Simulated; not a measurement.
# V_Mg-V_O (0) in a 54-atom cell of MgO (Fm-3m), part 2 of 2

One charge state (0) of a complex in MgO (Fm-3m), run in a cell of 54 host atoms with 1 Mg and 1 O taken out.

Plane-wave PAW DFT, r2SCAN and PBEsol; relaxation and single points of a defect supercell.

So far: Set-up; Relaxation, r2SCAN.

## 2. Relaxation, r2SCAN (continued)

Level of this step: plane-wave PAW DFT, r2SCAN; relaxation of all atoms of a defect supercell.

Relaxation path:

```tsv
step	energy less that of the first step (eV)	largest force component (eV/Å)
1	0.0000	1.4419
2	-1.1052	0.7596
3	-1.4890	0.1817
4	-1.4935	0.2331
5	-1.5015	0.0250
6	-1.5018	0.0129
```

The atoms that moved most (Å, from the sites as typed, ahead of the random displacement, the mean shift of all atoms taken out):

```tsv
atom	dx	dy	dz	length
O33	0.131	0.002	-0.014	0.132
O43	-0.127	0.000	-0.017	0.128
O31	0.003	-0.118	-0.018	0.119
O45	0.004	0.113	-0.018	0.115
Mg44	-0.083	-0.001	0.040	0.092
O49	-0.004	-0.002	0.091	0.091
Mg13	0.040	-0.001	-0.074	0.084
Mg34	0.076	-0.001	0.036	0.084
```

The largest force component ends at 0.0129 eV/Å, within the tolerance of 0.02 eV/Å. The energy fell by 1.50 eV, counted from the randomly displaced start.

Neighbours of the ideal centre at the end:

```tsv
atom	distance (Å)
Mg32	2.394
Mg46	2.396
Mg44	2.401
Mg34	2.408
O45	2.447
O31	2.448
O43	2.453
O33	2.469
```

## 3. Single point on the relaxed structure

The relaxed structure is kept and the sampling changed to a 2×2×2 shifted mesh. This run also reports how far each state near the gap is spread, and the spin density at the nuclei.

The sampling is now a 2×2×2 shifted mesh.

Contents of q0_M2.point/input.yaml:

```yaml
crystal:
  checkpoint: "../q0_M2.relax.run"
  host: checkpoint
basis:
  ecutwfc: 500
  xc_grid: 2
hamiltonian:
  xc: r2scan
kpoints:
  mp_grid: { grid: [2, 2, 2], shift: [0.5, 0.5, 0.5] }
magnetization:
  spin_polarized: true
  initial_magnetization: 2
  spin_locking: { lock_magnetization: hard }
scf:
  occupations: { method: fermi_dirac, width: 0.01 }
  max_iter: 80
output:
  forces: true
  eigenvalues: true
  charged_corrections:
    epsilon: 3.23
    static_epsilon: 10.09
    defect_position: [0.583333, 0.583333, 0.416667]
  eigenstates: { localisation: true }
  populations: true
  efg: {}
  band_densities: [{ bands: [v1, v1] }, { bands: [c1, c1] }]
  write_density: true
  write_potential: true
  volumetric_format: npy
  elf: true
checkpoint:
  read: "../q0_M2.relax.run"
  write: "../q0_M2.point.run"
  compress: false
  write_wavefunctions: false
  write_every: 100000
```

On the command line:

```bash
> dft run input.yaml --threads 4 --pin off --max-ram 7536MiB --backend cpu --events-out ev --progress --plain --runs-dir out
```

Numbers of over 12 decimals in the logs are rounded to 6 here.

Log:

```text
[...]
crystal.checkpoint: the structure is that of <dir>, a `relax` run, at its step 6: its result, under r2scan at a charge of 0 e; 52 atoms read, 0 with a starting moment; crystal.structure_sha256 for this input is
[...]
Crystal: 52 atoms, lattice volume = 501.666 Å³
Basis set: ecut = 500 eV, 12675 PW (Γ), exchange–correlation on 144×144×144 points (8 copies of the dense FFT grid, shifted against one another)
Bands: 261, of which v1, the nominal top of the filled ones, is band 208 counted from 1 (207 counted from 0)
Symmetry: 1 space group operations
[...]
k-points: 4 of 8 (time reversal used)
[...]
Stability of the state it starts from, as read at its close in the collinear treatment: not read, because the mixer in use, unlike msr1, does not test its closes by its own steps (another_mixer); its run was given moments
Starting moments: Σ|m| = 2 μB on 52 of 52 sites; this step starts from the density that it was given
[...]
SCF iter   1: F=—  HF=-64949.843581 eV  |F-HF|=—  |Δ(HF+E_count)|=         —  Δρ=6.56e-3 (↑1.04e-3 ↓6.56e-3)  dr2=2.61e-1  dr2_τ=4.77e-3  dr2_m=5.07e-2  M=2.000 μB ∫|m|=2.187 μB  β_m=1.20  ethr=6.30e-5  ⟨swp⟩=5.5  Hψ=12031  notcnv=0
[...]
spin=Collinear: Kerker preconditioning applied to the charge; magnetization (m = ρ↑ − ρ↓) channel mixes plain (no charge-response kernel on spin).
SCF iter   2: F=—  HF=-64949.841219 eV  |F-HF|=—  |Δ(HF+E_count)|=   2.36e-3  Δρ=3.84e-3 (↑2.30e-3 ↓3.84e-3)  dr2=2.71e-1  dr2_τ=7.32e-4  dr2_m=3.74e-3  M=2.000 μB ∫|m|=2.177 μB  β_m=1.20  ethr=6.28e-5  ⟨swp⟩=3.5  Hψ=3264  notcnv=0  κ⁻¹=1.0e0(r=1)
[...]
SCF iter  29: F=-64949.835860 eV  HF=-64949.835860 eV  |F-HF|=5.20e-9  |Δ(HF+E_count)|=   2.02e-9  Δρ=8.82e-7 (↑3.05e-7 ↓8.82e-7)  dr2=7.14e-9  dr2_τ=9.77e-11  dr2_m=6.78e-10  M=2.000 μB ∫|m|=2.170 μB  ethr=4.53e-12  ⟨swp⟩=6.5  Hψ=8885  notcnv=0
SCF 1 converged in 29 iterations: F = -64949.835860 eV  dr2 = 7.14e-9
[...]
this state was not tested for a lower state beside it, because the mixer in use, unlike msr1, does not test its closes by its own steps (another_mixer; see scf.mixing.algorithm and scf.lower_state_search)
SCF converged after 29 iterations
Magnetization: 2.0000 μB (209.0000 up, 207.0000 down)
Absolute magnetization: 2.1683 μB (∫|ρ↑−ρ↓|, with the PAW one-centre terms)
[...]
Per-site moments (μB) at R_I (Å): [(0.000893256, 0.840364), (0.031428, 0.863701), (0.000167471, 0.863701), [... 49 left out ...]
Free energy (F): -64949.835860 eV
[...]
Internal energy: -64949.830993 eV  (E = F + TS)
E sigma→0 (E₀):  -64949.833426 eV
Entropy (-TS):   -0.004866 eV (-0.094 meV/atom)
Fermi energy:    8.562332 (↑ 11.748960, ↓ 7.350711) eV
[...]
--- Forces (eV/Å), atoms counted from 1 ---
  atom   1  Mg    -0.08746439    -0.03898427    -0.07232198
  atom   2  O      0.02862511    -0.03939939    -0.00704526
  [... 18 atoms left out ...]
  atom  21  Mg    -0.00758444    -0.06702424     0.02316043
  [... 9 atoms left out ...]
  atom  31  O     -0.00593930     0.06246187    -0.00227503
  atom  32  Mg     0.00509084     0.00782344    -0.05599682
  atom  33  O     -0.13250585    -0.05809828    -0.02045905
  atom  34  Mg     0.01379812     0.01505135    -0.08664566
  [... 8 atoms left out ...]
  atom  43  O      0.07782527     0.02810860    -0.03682613
  atom  44  Mg     0.07107812     0.00699857    -0.07100005
  atom  45  O     -0.07357296    -0.06364335     0.00916364
  atom  46  Mg     0.00949890     0.03115940     0.01670773
  [... 1 atom left out ...]
  atom  48  Mg    -0.05794639    -0.05718709     0.00560293
  [... 4 atoms left out ...]
  max |Σ_I F_I| component: 2.25e-2 eV/Å
--- PAW observables at the nuclei: V_zz in 10²¹ V/m², potentials from the cell's mean, atoms counted from 1 ---
  [... 40 lines on atoms farther from the defect left out ...]
  atom  21  Mg V_zz =    -0.394323   η = 0.1919   by run symmetry: allowed
            electrostatic potential = -1105.146364 V   contact ρ = 7782.029511 e/Å³   contact ρ_s (e/Å³): all electrons -0.036006, valence -0.035329
  [... 18 lines on atoms farther from the defect left out ...]
  atom  31  O  V_zz =    -0.912163   η = 0.6561   by run symmetry: allowed
[...]
atom  32  Mg V_zz =    +1.330110   η = 0.4799   by run symmetry: allowed
[...]
atom  33  O  V_zz =    +0.958854   η = 0.9539   by run symmetry: allowed
[...]
atom  34  Mg V_zz =    +1.373474   η = 0.2850   by run symmetry: allowed
[...]
atom  43  O  V_zz =    -0.813192   η = 0.3428   by run symmetry: allowed
[...]
atom  44  Mg V_zz =    +1.330445   η = 0.4732   by run symmetry: allowed
[...]
atom  45  O  V_zz =    +2.532937   η = 0.3743   by run symmetry: allowed
[...]
atom  46  Mg V_zz =    +1.369444   η = 0.3356   by run symmetry: allowed
[...]
atom  48  Mg V_zz =    -0.342882   η = 0.3169   by run symmetry: allowed
[...]
--- Band table (eV; the first three rows and the last of 8) ---
[...]
[... further k-points left out ...]
--- Löwdin populations: 52 sites ---
  site symbol       q [e]    m [muB]
     0     Mg      8.4337    -0.0041
     1      O      7.4004     0.0342
  [... 18 atoms left out ...]
    20     Mg      8.4329    -0.0019
  [... 9 atoms left out ...]
    30      O      7.3686     0.1131
    31     Mg      8.5149     0.0883
    32      O      7.3660     0.1182
    33     Mg      8.5147     0.0877
  [... 8 atoms left out ...]
    42      O      7.3719     0.1082
    43     Mg      8.5128     0.0858
    44      O      7.3314     0.1707
    45     Mg      8.5153     0.0892
  [... 1 atom left out ...]
    47     Mg      8.4336    -0.0019
  [... 4 atoms left out ...]
  spilling = 0.009329 (of n_electrons = 416.000000)
--- Band densities, each state counted as filled ---
  window                                       electrons  max residual (eV)  cut levels
  bands: [v1, v1]                    1.000000 + 1.000000             7.3e-7           0
  bands: [c1, c1]                    1.000000 + 1.000000             1.4e-4           0
```

Run time: 4.1 min. Hardware: 4 threads of Arm Neoverse V2, shared host; peak memory 3.9 GiB; 16 min of CPU time.

Under r2SCAN at a 2×2×2 shifted mesh the largest force component on this structure is 0.15 eV/Å, so it isn't at rest in these settings.

From eigenstates.tsv, first k-point; energies on the run's zero. The participation number counts the atoms that a state is spread over, of 52; bands count from 0.

```tsv
spin	band	energy (eV)	occupation	participation	largest share on	share
down	201	6.856	1.00	19.5	O47	0.12
down	202	6.904	1.00	18.9	O47	0.10
down	203	6.926	1.00	21.8	O45	0.09
down	204	7.066	1.00	13.6	O49	0.16
down	205	7.301	0.99	12.1	O31	0.16
down	206	7.353	0.46	10.0	O33	0.21
down	207	7.410	0.00	7.0	O49	0.31
down	208	11.416	0.00	11.8	Mg28	0.13
down	209	13.920	0.00	49.5	Mg28	0.03
down	210	15.150	0.00	33.5	Mg34	0.06
down	211	15.485	0.00	18.6	Mg46	0.10
up	203	6.818	1.00	17.6	O35	0.12
up	204	6.842	1.00	24.9	O47	0.07
up	205	7.004	1.00	10.7	O31	0.16
up	206	7.114	1.00	26.6	O35	0.06
up	207	7.147	1.00	24.5	O31	0.07
up	208	9.548	1.00	10.5	Mg28	0.15
up	209	13.720	0.00	50.3	Mg34	0.03
up	210	14.752	0.00	19.5	Mg34	0.10
up	211	14.909	0.00	12.8	Mg46	0.13
up	212	15.383	0.00	23.0	Mg28	0.12
up	213	15.881	0.00	46.0	Mg34	0.04
```

Löwdin populations of the atoms near the centre, and their excess over far atoms of the same element, which can also hold differences between inequivalent host sites (the log counts sites from 0):

```tsv
atom	distance from the centre (Å)	electrons	excess
Mg32	2.39	8.515	0.076
Mg46	2.40	8.515	0.077
Mg44	2.40	8.513	0.074
Mg34	2.41	8.515	0.076
O45	2.45	7.331	-0.077
O31	2.45	7.369	-0.040
O43	2.45	7.372	-0.037
O33	2.47	7.366	-0.043
```

The largest moments in the atoms' spheres: O49 0.21, O45 0.15, O33 0.11, O31 0.10, O43 0.10, O41 0.06 μB.

Contact couplings A = (2/3) μ0 ge μB gN μN ρs / (2S h), for each element's most abundant magnetic isotope:

```tsv
atom	isotope	distance from the centre (Å)	contact spin density (e/Å³)	A (MHz)
O45	17O	2.45	0.253	-11.4
O22	17O	3.74	0.239	-10.7
O10	17O	3.75	0.236	-10.6
O12	17O	3.76	0.235	-10.6
O24	17O	3.75	0.234	-10.5
Mg28	25Mg	3.20	0.517	-10.5
O49	17O	3.25	0.220	-9.9
O33	17O	2.47	0.196	-8.8
O31	17O	2.45	0.196	-8.8
O43	17O	2.45	0.187	-8.4
```

Spin density in the ac plane at fractional y = 0.583, through the centre.

Ten even steps from '0' (-0.002 e/Å³) to '9' (0.073 e/Å³), each cell a mean:
```
0000000000000000000000000
0000000000000000000000000
0000000000000000000000000
0000000000000000000000000
0000000000000000000010000
0000100000000000000010000
0000000000000000000000000
0000000011100000000000000
0000000134431000000000000
0000001257764200000000000
0000000358986310000000000
0000000258997521001320000
0000100147998531001573000
0000000025887532000254100
0000000002566532100011100
0000000000234321000000000
0000000000011211000000000
0000000000000000000000000
0000000000000000001110000
0000000000000000001331000
0000000000000000000232000
0000000000000000000011000
0000000000000000000000000
0000000000000000000000000
```
Columns run along a (8.9 Å), rows up along c (8.9 Å).

Valence density in the ac plane at fractional y = 0.583, through the centre. It is the smooth field of the valence electrons, not physical close to the nuclei.

Values in e/Å³, 13 rows by 16 columns, each cell a mean:
```
0.2 0.2 0.1 0.1 0.1 0.2 0.3 0.2 0.1 0.1 0.1 0.3 0.2 0.1 0.1 0.1
0.2 0.7 0.7 0.2 0.1 0.2 0.6 0.8 0.3 0.1 0.1 0.4 0.8 0.5 0.1 0.1
0.2 0.8 1.6 0.8 0.2 0.2 0.5 1.5 1.1 0.3 0.1 0.3 1.1 1.4 0.5 0.2
1.0 0.4 0.5 0.5 0.3 0.5 0.4 0.4 0.6 0.3 0.5 0.6 0.3 0.6 0.4 0.4
0.6 0.4 0.1 0.1 0.1 0.2 0.3 0.1 0.1 0.1 0.2 0.7 0.2 0.1 0.1 0.1
0.2 0.5 0.4 0.1 0.1 0.1 0.1 0.1 0.1 0.0 0.1 0.3 0.5 0.3 0.1 0.1
0.2 0.9 1.6 0.7 0.2 0.1 0.1 0.1 0.1 0.0 0.0 0.2 0.9 1.0 0.4 0.1
0.6 0.4 0.9 0.7 0.3 0.3 0.1 0.1 0.1 0.0 0.0 0.1 0.2 0.6 0.4 0.4
1.1 0.4 0.2 0.2 0.2 0.5 0.4 0.1 0.1 0.0 0.0 0.0 0.0 0.1 0.1 0.2
0.2 0.3 0.2 0.1 0.1 0.1 0.3 0.3 0.1 0.1 0.1 0.1 0.1 0.1 0.1 0.1
0.3 0.9 1.2 0.4 0.1 0.2 0.6 1.3 0.6 0.1 0.1 0.3 0.6 0.5 0.2 0.1
0.4 0.6 1.3 0.8 0.2 0.3 0.4 1.1 1.1 0.4 0.3 0.3 0.7 1.0 0.5 0.3
1.4 0.4 0.3 0.3 0.2 0.9 0.7 0.2 0.3 0.2 0.5 1.1 0.3 0.3 0.3 0.4
```
Columns run along a (8.9 Å), rows up along c (8.9 Å).

ELF in the ac plane at fractional y = 0.583, through the centre. It is the smooth field of the valence electrons, not physical close to the nuclei.

Ten even steps from '_' (0.02) to '@' (0.90), each cell a mean:
```
____________________________________________..____
..::::::..______..::::::..________::::::::..______
--**####++::____::**####**--____..==######==..____
--##%%%%%%**::__::**%%%%%%##--__..++%%%%%%##==..__
..++%%@@@@%%--____--%%@@@@%%++____::##%%@@%%**::__
__..++%%%%%%==______==%%%%%%**______::##%%%%##::__
::....++####==__....__==####++__..::__::**##**::__
::::____--==--____..____--==--__..::..__..----..__
____________..____________....____________________
..::::::..____..::::::....________..::::::..______
--**####++::__..--**####++--____..==**####++::____
--##%%@@%%**::..--##@@@@@@**::____==##%%%%%%++..__
__++%%@@@@%%==..__--%%@@@@%%==____::**%%%%%%**::__
__..++%%%%%%==______--##@@%%++..____--**%%%%**..__
::....++####==__....__::****==..______::++**++....
::::____--==::__..::____..--::__________..::::..__
__________________________________________________
..::::::..______..::::::::..______::----..________
==**####++::____::**####**==..__..==****++--..__..
--##%%%%%%**::__::**%%@@%%##--____==##%%%%##--____
..++%%@@@@%%--____--%%@@@@%%++____..**%%@@%%++..__
....++%%%%%%==______==%%%%%%**______::**%%%%**..__
--....++####--__::::__--####++__..::....**##**....
::::____--==::__..::..__::----____::::__..====..__
```
Columns run along a (8.9 Å), rows up along c (8.9 Å).

## 4. Levels and charges at this geometry, PBEsol

PBEsol on the same structure is run to see how far the result rests on the functional, though not on the errors that semilocal functionals share; the sampling changes too, to one point at (¼, ¼, ¼), so differences hold both changes. This run also reports how far each state near the gap is spread, and the spin density at the nuclei.

The sampling is now one point at (¼, ¼, ¼).

q0_M2.pbesol/input.yaml, as its differences from q0_M2.point/input.yaml of step 3:

```diff
@@ -4,8 +4,8 @@
 basis:
-  ecutwfc: 500
+  ecutwfc: 420
   xc_grid: 2
 hamiltonian:
-  xc: r2scan
+  xc: pbesol
 kpoints:
-  mp_grid: { grid: [2, 2, 2], shift: [0.5, 0.5, 0.5] }
+  mp_grid: { grid: [1, 1, 1], shift: [0.25, 0.25, 0.25] }
 magnetization:
@@ -33,4 +33,3 @@
 checkpoint:
-  read: "../q0_M2.relax.run"
-  write: "../q0_M2.point.run"
+  write: "../q0_M2.pbesol.run"
   compress: false
```

Log:

```text
[...]
Crystal: 52 atoms, lattice volume = 501.666 Å³
Basis set: ecut = 420 eV, 9841 PW (Γ), exchange–correlation on 120×120×120 points (8 copies of the dense FFT grid, shifted against one another)
Bands: 261, of which v1, the nominal top of the filled ones, is band 208 counted from 1 (207 counted from 0)
Symmetry: 1 space group operations
[...]
k-points: 1
[...]
Starting moments: Σ|m| = 2 μB on 2 of 52 sites
[...]
SCF iter   1: F=—  HF=-64367.074805 eV  |F-HF|=—  |Δ(HF+E_count)|=         —  Δρ=3.90e-2 (↑3.90e-2 ↓3.88e-2)  dr2=1.67e1  dr2_m=6.90e-1  M=2.000 μB ∫|m|=2.175 μB  β_m=0.30  ethr=3.10e-3  ⟨swp⟩=6.0  Hψ=2238  notcnv=0  defer=7
[...]
--- Band table (eV) ---
[...]
--- Löwdin populations: 52 sites ---
  site symbol       q [e]    m [muB]
     0     Mg      8.4683    -0.0028
     1      O      7.3568     0.0359
  [... 18 atoms left out ...]
    20     Mg      8.4685    -0.0001
  [... 9 atoms left out ...]
    30      O      7.3391     0.0851
    31     Mg      8.5530     0.0948
    32      O      7.3339     0.1046
    33     Mg      8.5487     0.0916
  [... 8 atoms left out ...]
    42      O      7.3434     0.0785
    43     Mg      8.5511     0.0925
    44      O      7.3005     0.1558
    45     Mg      8.5492     0.0930
  [... 1 atom left out ...]
    47     Mg      8.4699    -0.0000
  [... 4 atoms left out ...]
  spilling = 0.009703 (of n_electrons = 416.000000)
--- Band densities, each state counted as filled ---
  window                                       electrons  max residual (eV)  cut levels
  bands: [v1, v1]                    1.000000 + 1.000000             1.1e-8           0
  bands: [c1, c1]                    1.000000 + 1.000000             1.9e-4           0
[key lines of the parts left out:]
SCF converged after 22 iterations
Magnetization: 2.0000 μB (209.0000 up, 207.0000 down)
Free energy (F): -64365.245798 eV
Fermi energy:    8.707422 (↑ 11.417614, ↓ 7.663211) eV
```

It took 34 s on 4 threads; peak memory 1.7 GiB; 2.2 min of CPU time.

Under PBEsol at one point at (¼, ¼, ¼) the largest force component on this structure is 0.15 eV/Å, so it isn't at rest in these settings.

The largest moments in the atoms' spheres: O49 0.18, O45 0.13, O33 0.09, O31 0.07, O43 0.06, O41 0.06 μB.

Isotropic hyperfine couplings from the contact spin densities (Fermi contact term with core polarisation, no dipolar part), the largest:

```tsv
atom	isotope	distance from the centre (Å)	contact spin density (e/Å³)	A (MHz)
O24	17O	3.75	0.312	-14.0
O12	17O	3.76	0.311	-14.0
O16	17O	3.14	0.283	-12.7
O39	17O	3.14	0.281	-12.6
O22	17O	3.74	0.272	-12.2
```

Spin density in the ac plane at fractional y = 0.583, through the centre.

Ten even steps from '0' (-0.001 e/Å³) to '9' (0.067 e/Å³), each cell a mean:
```
0000000000000000000000000
0000000000000000000000000
0000000000000000000000000
0000000000000000000000000
0000000000000000000010000
0000000000000000000011000
0000000000000000000000000
0000000111110000000000000
0000001244432000000000000
0000001357764210000000000
0000001368986320000000000
0000000258997531001220000
0000100147997531001463000
0000000025887532100244100
0000000002566532100011100
0000000000244432100000000
0000000000012221000000000
0000000000000110000000000
0000000000000000000100000
0000000000000000001220000
0001100000000000000231000
0000100000000000000011000
0000000000000000000000000
0000000000000000000000000
```
Columns run along a (8.9 Å), rows up along c (8.9 Å).

From the caveats of place-levels on the r2SCAN run of this state at a 2×2×2 shifted mesh, each cut to its opening words:

- charge 0 (2 μB): its alignment with the host at atomic sites is doubtful: the cell is too small to show whether the defect's potential has decayed: take a larger one
- charge 0 (2 μB): the far atoms show a dipole or second moment of the defect's charge, for which the correction takes or leaves out 1.138 eV: further moments aren't read, and [...]
- charge 0 (2 μB): its moments are held at its close (magnetization.spin_locking), by a field of 1.210 eV a Bohr magneton, and its energy and levels are of the state that this [...]
- charge 0 (2 μB): flagged: stability check not made

## 5. Outcome

| Property | Result |
| --- | --- |
| charge | 0 |
| total moment | 2.00 μB, locked in the input |
| energy over the lowest state of this charge, uncorrected | 2.66 eV |
| energy gained in the first finished relaxation of this state as set up | 1.50 eV, from the randomly displaced start |
| largest displacement from the ideal sites (r2SCAN) | 0.13 Å |
| atoms nearest to the centre (r2SCAN) | Mg 2.39, Mg 2.40, Mg 2.40, Mg 2.41, O 2.45, O 2.45, O 2.45, O 2.47 Å |
| states at the filling edge (r2SCAN, 2×2×2 shifted mesh) | filled in part |
| largest moment in an atom's sphere (r2SCAN, 2×2×2 shifted mesh) | 0.21 μB on O49 |
| states at the filling edge (PBEsol, one point at (¼, ¼, ¼)) | filled in part |

What this shows: At charge 0 the cell relaxes by 1.50 eV from its start (a figure that depends in part on that start) in its first finished relaxation; after the last one (r2SCAN) atoms stand up to 0.13 Å from the ideal sites. place-levels (r2SCAN) holds charge 0 at 0 μB (lowest) and 2 μB (2.66 eV over the lowest), and puts (+1/0) at -0.01 eV (with band filling) and (0/−1) at 3.03 eV above the valence top, with a gap of 5.68 eV. Another run of this charge, with another spin or start, lies 2.66 eV lower under r2SCAN at a 2×2×2 shifted mesh, so this is not the ground state. The energy fell by 1.502 eV from the randomly displaced start; against the sites as typed, O33 ends farthest off, by 0.13 Å, once the mean shift is taken out. Under r2SCAN at a 2×2×2 shifted mesh the largest force component on this structure is 0.15 eV/Å, so it isn't at rest in these settings. Under r2SCAN at a 2×2×2 shifted mesh, some levels at the filling edge are filled in part, under a smearing of 0.01 eV. Under PBEsol at one point at (¼, ¼, ¼), some levels at the filling edge are filled in part, under a smearing of 0.01 eV. Limits (r2SCAN results): the images are only 8.9 Å apart; r2SCAN makes the gap too small and tends to spread out bound carriers; force components of up to 0.15 eV/Å remain in a run at the final settings.

[Logs are printed without paths, hosts, clocks, repeated set-up lines and the standing remarks that a program may print on its own settings, such as how far it seeks lower states.]

[Hosts, paths, dates, database ids (printed as entryN), source tags and the programs' standing remarks are cut or masked in the printed files.]

[A defect's name tells the site on which it was built; relaxed atoms can leave that site.]

[For some hosts the program warned that the k-mesh of the response run may be too coarse for force constants and the static dielectric constant; such warnings are not shown here.]
